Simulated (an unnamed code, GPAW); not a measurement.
# Accuracy in the optics of CuAgI2 (model structure)

How far do the settings move the optical read-outs of CuAgI2 (model structure)? The cell was made here by substitution or stacking, whether or not such a phase is known. It was built so: 1 of the 2 Cu atoms of the cell replaced by Ag in the P4/nmm structure of CuI. The cell is first relaxed with the unnamed code.

Method: DFT, revPBE, plane-wave PAW (GPAW data sets), scalar-relativistic, RPA, optical limit, in GPAW 26.7.0.

Report form: the programs' logs are mostly left out.

## (1) The structure

Symmetry: P-4m2, No. 115, tetragonal system. Conventional cell: a = 4.178 Å, b = 4.178 Å, c = 6.693 Å, α = 90.00°, β = 90.00°, γ = 90.00°. Nearest to I lie 2 Ag at 2.71 Å and 2 Cu at 2.71 Å. Nearest to Ag lie 4 I at 2.71 Å and 4 Cu at 2.95 Å. Cu has 4 I at 2.71 Å and 4 Ag at 2.95 Å nearest. 1 of the 2 Cu atoms of the cell replaced by Ag in the P4/nmm structure of CuI. Farther neighbours and most contacts between anions are not listed.

Structure file:

```cif
data_structure
_symmetry_space_group_name_H-M 'P-4m2'
_symmetry_Int_Tables_number 115
_cell_length_a 4.1785
_cell_length_b 4.1785
_cell_length_c 6.6929
_cell_angle_alpha 90.000
_cell_angle_beta 90.000
_cell_angle_gamma 90.000
_cell_volume 116.86
loop_
_atom_site_label
_atom_site_type_symbol
_atom_site_symmetry_multiplicity
_atom_site_Wyckoff_symbol
_atom_site_fract_x
_atom_site_fract_y
_atom_site_fract_z
_atom_site_occupancy
I1 I 2 g 0.00000 0.50000 0.74303 1
Ag1 Ag 1 a 0.00000 0.00000 0.00000 1
Cu1 Cu 1 b 0.50000 0.50000 0.00000 1
```

## (2) Relaxation

The structure was built or cut out here, so it is relaxed before any spectrum is computed.

This step: DFT, revPBE, plane-wave PAW, default files, scalar-relativistic, relaxation (unnamed code).

Input file input.yaml:

```yaml
crystal:
  lattice:
    - [4.17849009, 0.0, 0.0]
    - [0.0, 4.17849009, 0.0]
    - [0.0, 0.0, 6.6928825]
  atoms:
    - { symbol: I, position: [0.0, 0.5, 0.74303436] }
    - { symbol: I, position: [0.5, 0.0, 0.25696564] }
    - { symbol: Ag, position: [0.0, 0.0, 0.0] }
    - { symbol: Cu, position: [0.5, 0.5, 0.0] }
kpoints:
  mp_grid: { grid: [6, 6, 4] }
scf:
  occupations: { method: fermi_dirac, width: 0.05 }
hamiltonian:
  xc: revpbe
output:
  forces: true
  stress: true
  write_density: true
  write_potential: true
  elf: true
  volumetric_format: npy
relax:
  f_tol: 0.02
  max_steps: 50
  cell: {}
```

Started as:

```console
dft run input.yaml --threads 1 --pin off --max-ram 4096MiB --backend cpu --events-out ev --progress --plain --runs-dir out
```

It took 5.8 min on 1 thread of Arm Neoverse V2, shared host; peak memory 0.54 GiB.

Step by step:

```tsv
step	energy less that of the first step (eV)	largest force component (eV/Å)	pressure (GPa)	volume (Å³)
1	0.0000	1.1433	6.41	116.86
2	-0.2464	0.6096	-1.05	133.32
3	-0.3473	0.1376	-0.09	141.12
4	-0.3591	0.0772	0.25	146.92
5	-0.3609	0.0332	0.09	147.62
6	-0.3620	0.0010	-0.01	148.06
7*	-0.3743	0.0022	0.16	148.06
8	-0.3819	0.0001	0.10	152.84
9	-0.3887	0.0114	0.08	158.87
10	-0.3892	0.0178	0.03	164.60
11	-0.3901	0.0011	0.00	162.82
12	-0.3900	0.0004	0.00	163.15
13*	-0.3938	0.0008	0.03	163.15
14	-0.3948	0.0019	0.02	165.93
15	-0.3959	0.0174	0.06	171.94
16	-0.3950	0.0062	0.01	178.16
17	-0.3959	0.0103	-0.02	175.14
18	-0.3958	0.0023	0.01	175.79
19*	-0.3978	0.0020	0.01	175.79
```

Relaxation steps marked * repeat the geometry before them on a plane-wave basis chosen anew for their cell, so energy and pressure can jump there.

Forces are held to the 8 operations that the run works with; a distortion that breaks them can't arise in this run.

```tsv
cell as run	before	after	change
a (Å)	4.178	4.435	+6.2 %
b (Å)	4.178	4.435	+6.2 %
c (Å)	6.693	8.935	+33.5 %
volume (Å³/atom)	29.21	43.95	+50.4 %
```

The atoms that moved most (Å, as changes of fractional coordinates times the final cell):

```tsv
atom	dx	dy	dz	length
I2	0.000	0.000	-0.525	0.525
I1	0.000	0.000	0.525	0.525
```

The relaxed structure:

```
I Ag Cu
1.0
     4.43547    0.00000    0.00000
     0.00000    4.43547    0.00000
     0.00000    0.00000    8.93550
I Ag Cu
2 1 1
Cartesian
  0.0000 2.2177 7.1641
  2.2177 0.0000 1.7714
  0.0000 0.0000 0.0000
  2.2177 2.2177 0.0000
```

The relaxation ends with a largest force component of 0.0020 eV/Å and a pressure of 0.01 GPa.

## (3) Ground state

The self-consistent density comes first; it also tells whether there is a gap, which decides the occupations and the need for a Drude term.

This step: DFT, revPBE, plane-wave PAW (GPAW data sets), scalar-relativistic, ground state (GPAW 26.7.0).

Input file gs.py:

```python
from ase import Atoms
from ase.dft.bandgap import bandgap
from gpaw import GPAW, PW, FermiDirac

atoms = Atoms(['I', 'I', 'Ag', 'Cu'],
              cell=[[4.43547319, 0.00000000, 0.00000000],
                    [0.00000000, 4.43547319, 0.00000000],
                    [0.00000000, 0.00000000, 8.93549745]],
              scaled_positions=[[1.00000000, 0.50000000, 0.80175570],
                                [0.50000000, 0.00000000, 0.19824430],
                                [1.00000000, 0.00000000, 0.00000000],
                                [0.50000000, 0.50000000, 0.00000000]],
              pbc=[True, True, True])
atoms.calc = GPAW(mode=PW(450), xc='revPBE', kpts={'size': (5, 5, 3), 'gamma': True},
                  occupations=FermiDirac(0.05), maxiter=150, txt='gs.txt')
print('energy (eV)', atoms.get_potential_energy())
print('Fermi level (eV)', atoms.calc.get_fermi_level())
print('valence electrons', atoms.calc.get_number_of_electrons())
print('gap (eV)', bandgap(atoms.calc, output=None)[0])
print('direct gap (eV)', bandgap(atoms.calc, direct=True, output=None)[0])
atoms.calc.write('gs.gpw')
```

Started as:

```console
OMP_NUM_THREADS=1 python gs.py
```

This step gave:

- energy: -8.947 eV
- Fermi energy: 1.910 eV
- gap on the k-mesh: 1.838 eV
- direct gap on the mesh: 1.838 eV
- electrons: 42

There is a gap, 1.84 eV on this mesh (points off the mesh can give less), so no carriers' term is needed.

## (4) Bands for the response

At the fixed density, many empty bands are solved on the mesh of the response, since the spectrum sums over them.

This step: DFT, revPBE, plane-wave PAW (GPAW data sets), scalar-relativistic, bands at fixed density (GPAW 26.7.0).

Input file nscf.py:

```python
from ase.dft.bandgap import bandgap
from gpaw import GPAW, FermiDirac

calc = GPAW('gs.gpw').fixed_density(kpts={'size': (6, 6, 4), 'gamma': True}, nbands=51, convergence={'bands': 45},
                                    occupations=FermiDirac(0.001), txt='nscf.txt')
print('gap (eV)', bandgap(calc, output=None)[0])
print('direct gap (eV)', bandgap(calc, direct=True, output=None)[0])
calc.write('full.gpw', mode='all')
```

Started as:

```console
OMP_NUM_THREADS=1 python nscf.py
```

## (5) Dielectric function, RPA

Transitions between filled and empty bands, summed over the zone, give the optical response, so mesh, band count and broadening shape it.

The induced potential is part of this response.

This step: DFT, revPBE, plane-wave PAW (GPAW data sets), scalar-relativistic, RPA, optical limit (GPAW 26.7.0).

Input file df.py:

```python
from gpaw.response.df import DielectricFunction

df = DielectricFunction('full.gpw', frequencies={'type': 'nonlinear', 'domega0': 0.03, 'omega2': 8},
                        ecut=30,
                        eta=0.1,
                        nbands=45,
                        txt='df.txt')
for direction in ['x', 'z']:
    df.get_dielectric_function(xc='RPA', direction=direction, filename=f'df_{direction}.csv')
```

Started as:

```console
OMP_NUM_THREADS=1 python df.py
```

Numbers from this step:

```
electronic dielectric constant ε∞, mean over x, y and z (by symmetry where fewer were run) : 3.261
```

The Im ε has structure finer than the step of the table below, so its rows give means over 0.25 eV, whole bins alone (the curve runs from 0 to 9.62 eV). Peaks (eV: height): E ∥ x 2.819: 1.87, 4.700: 4.31, 5.416: 5.10, 6.334: 4.80; E ∥ z 7.210: 1.52, 9.483: 2.25.

Sum at mesh points, not converged in k; values under the direct gap are tails of Lorentzian lines. Im ε against photon energy; means over each step:

```tsv
photon energy (eV)	E ∥ x	E ∥ z
0.25	0.00705	0.00133
0.50	0.0148	0.00272
0.75	0.0241	0.00423
1.00	0.0369	0.00595
1.25	0.0577	0.00804
1.50	0.106	0.0108
1.75	0.346	0.0151
2.00	0.697	0.0247
2.25	1.11	0.0648
2.50	1.14	0.119
2.75	1.48	0.186
3.00	1.21	0.217
3.25	0.976	0.293
3.50	1.24	0.311
3.75	1.38	0.442
4.00	1.39	0.439
4.25	1.60	0.456
4.50	2.58	0.460
4.75	4.09	0.471
5.00	3.55	0.690
5.25	4.40	0.670
5.50	4.57	0.841
5.75	3.54	0.798
6.00	4.15	0.922
6.25	4.59	0.845
6.50	4.46	0.929
6.75	3.94	1.16
7.00	4.09	1.30
7.25	3.78	1.44
7.50	3.37	1.16
7.75	2.96	1.20
8.00	2.64	1.44
8.25	1.95	1.67
8.50	1.82	1.91
8.75	1.82	1.97
9.00	1.72	1.97
9.25	1.39	2.01
```

## (6) ALDA kernel

The adiabatic LDA kernel adds short-range exchange and correlation to the response; in crystals it binds no excitons.

This step: DFT, revPBE, plane-wave PAW (GPAW data sets), scalar-relativistic, linear-response TDDFT with the ALDA kernel, optical limit (GPAW 26.7.0).

Changes to df.py since step 5:

```diff
@@ -7,3 +7,3 @@
                         txt='df.txt')
-for direction in ['x', 'z']:
-    df.get_dielectric_function(xc='RPA', direction=direction, filename=f'df_{direction}.csv')
+for direction in ['x']:
+    df.get_dielectric_function(xc='ALDA', direction=direction, filename=f'df_{direction}.csv')
```

Started as:

```console
OMP_NUM_THREADS=1 python df.py
```

Read-outs, printed or worked out from the files:

```
electronic dielectric constant ε∞ along x : 3.896
```

The Im ε has structure finer than the step of the table below, so its rows give means over 0.25 eV, whole bins alone (the curve runs from 0 to 9.62 eV). Peaks (eV: height): base run 2.819: 1.87, 4.700: 4.31, 5.416: 5.10, 6.334: 4.80; ALDA kernel 2.819: 1.98, 4.700: 4.55, 5.416: 5.40, 6.334: 5.18.

The runs together. Table of Im ε by photon energy; means over each step:

```tsv
photon energy (eV)	base run	ALDA kernel
0.25	0.00705	0.00759
0.50	0.0148	0.0159
0.75	0.0241	0.0260
1.00	0.0369	0.0399
1.25	0.0577	0.0626
1.50	0.106	0.116
1.75	0.346	0.382
2.00	0.697	0.769
2.25	1.11	1.23
2.50	1.14	1.24
2.75	1.48	1.60
3.00	1.21	1.22
3.25	0.976	1.00
3.50	1.24	1.28
3.75	1.38	1.43
4.00	1.39	1.46
4.25	1.60	1.68
4.50	2.58	2.75
4.75	4.09	4.43
5.00	3.55	3.91
5.25	4.40	4.65
5.50	4.57	4.78
5.75	3.54	3.79
6.00	4.15	4.47
6.25	4.59	4.91
6.50	4.46	4.87
6.75	3.94	4.28
7.00	4.09	4.48
7.25	3.78	4.06
7.50	3.37	3.73
7.75	2.96	3.06
8.00	2.64	2.52
8.25	1.95	2.01
8.50	1.82	1.92
8.75	1.82	1.92
9.00	1.72	1.78
9.25	1.39	1.44
```

ε∞ along x goes from 3.74 to 3.90.

## (7) Scissors of 2 eV

The gap is opened by hand; the transitions move up and the static response falls.

This step: DFT, revPBE, plane-wave PAW (GPAW data sets), scalar-relativistic, RPA, optical limit (GPAW 26.7.0).

Changes to df.py since step 6:

```diff
@@ -6,4 +6,5 @@
                         nbands=45,
+                        eshift=2,
                         txt='df.txt')
 for direction in ['x']:
-    df.get_dielectric_function(xc='ALDA', direction=direction, filename=f'df_{direction}.csv')
+    df.get_dielectric_function(xc='RPA', direction=direction, filename=f'df_{direction}.csv')
```

Started as:

```console
OMP_NUM_THREADS=1 python df.py
```

Numbers from this step:

- electronic dielectric constant ε∞ along x: 3.021

The Im ε has structure finer than the step of the table below, so its rows give means over 0.25 eV, whole bins alone (the curve runs from 0 to 9.62 eV). Peaks (eV: height): base run 2.819: 1.87, 4.700: 4.31, 5.416: 5.10, 6.334: 4.80; scissors of 2 eV 4.793: 1.84, 6.710: 4.29, 7.438: 5.10, 8.330: 4.81.

The runs together. The Im ε by photon energy; means over each step:

```tsv
photon energy (eV)	base run	scissors of 2 eV
0.25	0.00705	0.00189
0.50	0.0148	0.00381
0.75	0.0241	0.00582
1.00	0.0369	0.00797
1.25	0.0577	0.0103
1.50	0.106	0.0129
1.75	0.346	0.0159
2.00	0.697	0.0195
2.25	1.11	0.0239
2.50	1.14	0.0294
2.75	1.48	0.0371
3.00	1.21	0.0485
3.25	0.976	0.0682
3.50	1.24	0.117
3.75	1.38	0.355
4.00	1.39	0.706
4.25	1.60	1.12
4.50	2.58	1.15
4.75	4.09	1.48
5.00	3.55	1.23
5.25	4.40	0.986
5.50	4.57	1.25
5.75	3.54	1.39
6.00	4.15	1.41
6.25	4.59	1.61
6.50	4.46	2.59
6.75	3.94	4.09
7.00	4.09	3.58
7.25	3.78	4.42
7.50	3.37	4.58
7.75	2.96	3.58
8.00	2.64	4.17
8.25	1.95	4.63
8.50	1.82	4.50
8.75	1.82	3.98
9.00	1.72	4.12
9.25	1.39	3.82
```

ε∞ along x goes from 3.74 to 3.02.

## (8) Local-field cutoff, 20 eV

Local fields come from the short-wavelength part of the response; the cutoff sets how many plane waves describe it.

Input file df.py:

```python
from gpaw.response.df import DielectricFunction

df = DielectricFunction('full.gpw', frequencies={'type': 'nonlinear', 'domega0': 0.03, 'omega2': 8},
                        ecut=20,
                        eta=0.1,
                        nbands=45,
                        txt='df.txt')
for direction in ['z']:
    df.get_dielectric_function(xc='RPA', direction=direction, filename=f'df_{direction}.csv')
```

Started as:

```console
OMP_NUM_THREADS=1 python df.py
```

This step gave:

- electronic dielectric constant ε∞ along z: 2.312

The local-field cutoff is low, so local fields may not be converged.

The Im ε has structure finer than the step of the table below, so its rows give means over 0.5 eV, whole bins alone (the curve runs from 0 to 9.62 eV). Peaks (eV: height): base run 7.21: 1.52, 9.48: 2.25; local-field cutoff, 20 eV 7.21: 1.51, 9.48: 2.28.

The runs together. Im ε against photon energy; means over each step:

```tsv
photon energy (eV)	base run	local-field cutoff, 20 eV
0.5	0.00273	0.00273
1.0	0.00599	0.00598
1.5	0.0110	0.0110
2.0	0.0286	0.0286
2.5	0.126	0.126
3.0	0.233	0.234
3.5	0.336	0.336
4.0	0.447	0.445
4.5	0.448	0.444
5.0	0.636	0.631
5.5	0.784	0.779
6.0	0.884	0.873
6.5	0.951	0.943
7.0	1.32	1.31
7.5	1.21	1.21
8.0	1.43	1.41
8.5	1.89	1.84
9.0	1.98	1.93
```

ε∞ along z stays at 2.31.

## (9) Fewer bands

Transitions reach only as high as the empty bands summed, and the bands left out also lower the static response.

Input file df.py:

```python
from gpaw.response.df import DielectricFunction

df = DielectricFunction('full.gpw', frequencies={'type': 'nonlinear', 'domega0': 0.03, 'omega2': 8},
                        ecut=30,
                        eta=0.1,
                        nbands=29,
                        txt='df.txt')
for direction in ['x']:
    df.get_dielectric_function(xc='RPA', direction=direction, filename=f'df_{direction}.csv')
```

Started as:

```console
OMP_NUM_THREADS=1 python df.py
```

Read-outs, printed or worked out from the files:

```
electronic dielectric constant ε∞ along x : 3.614
```

The runs together. The Im ε by photon energy; read off at these points:

```tsv
photon energy (eV)	base run	fewer bands
0.000	0	0
0.250	0.00702	0.00701
0.500	0.0147	0.0147
0.750	0.0239	0.0239
1.000	0.0365	0.0364
1.250	0.0568	0.0566
1.500	0.102	0.101
1.750	0.326	0.325
2.000	0.746	0.742
2.250	1.14	1.13
2.356	1.38	1.38
2.500	1.13	1.13
2.750	1.58	1.57
2.819	1.87	1.87
3.000	1.16	1.16
3.250	0.950	-
3.500	1.24	-
3.750	1.42	-
4.000	1.40	-
4.250	1.62	-
4.500	2.47	-
4.700	4.31	-
4.750	4.17	-
5.000	3.38	-
5.250	4.41	-
5.416	5.10	-
5.500	4.70	-
5.750	3.39	-
6.000	4.18	-
6.250	4.61	-
6.334	4.80	-
6.500	4.48	-
6.750	3.88	-
7.000	4.14	-
7.250	3.78	-
7.500	3.43	-
7.750	2.85	-
8.000	2.63	-
8.250	1.91	-
8.500	1.84	-
8.750	1.82	-
9.000	1.73	-
9.250	1.39	-
9.500	1.20	-
```

ε∞ along x goes from 3.74 to 3.61.

## (10) Runs side by side

Missteps, static runs and runs along another axis are left out of this table.

The series side by side:

```tsv
no.	run	electronic dielectric constant ε∞ along x
1	dielectric function, RPA	3.736
2	ALDA kernel	3.896
3	scissors of 2 eV	3.021
4	fewer bands	3.614
```

## (11) Outcome

```yaml
electronic_dielectric_constant_eps_infinity_mean_over_x_y_and_z_by_symmetry_where_fewer_were_run_rpa: 3.26
```

What this shows: ε∞ moves most in “scissors of 2 eV, E ∥ x” (-19 %), “ALDA kernel, E ∥ x” (+4 %) and “fewer bands, E ∥ x” (-3 %). It changes by under 1 % in “local-field cutoff, 20 eV, E ∥ z”. On the mesh the gap is 1.84 eV and the least direct gap 1.84 eV. Across the runs of step 10 the electronic dielectric constant ε∞ along x runs from 3.02 (scissors of 2 eV) to 3.90 (ALDA kernel). In the base spectrum excitons and phonon-assisted transitions are missing; revPBE gaps are as a rule too small, which pulls the onset down and ε∞ up. Spin-orbit coupling is left out although heavy atoms are present. The curves end at 10 eV, about where the summed bands run out. The cell grew by 50 % in the relaxation, which can come from the guessed start or, where layers or molecules are weakly bound, from the missing dispersion term; a larger cell lowers ε. In this version of GPAW the matrix elements of the optical limit are incomplete, which can lower ε − 1 by up to a tenth where first-row anions or d states rule, and shift it by more in d metals. In the base run the sum runs over mesh points 0.24 Å⁻¹ apart with no interpolation, so peaks are partly noise of the mesh and static values carry its error. Besides steps told in other documents, this task had 1 step that the program refused or didn't finish and 1 run with a known fault of program or setting; those not told in a step above aren't shown.

[Machine, clock and banner lines and Python warnings are left out of the logs.]

[Logs are printed without paths, hosts, clocks, repeated set-up lines and the standing remarks that a program may print on its own settings, such as how far it seeks lower states.]

[Hosts, paths, dates, database ids (printed as entryN), source tags and the programs' standing remarks are cut or masked in the printed files.]
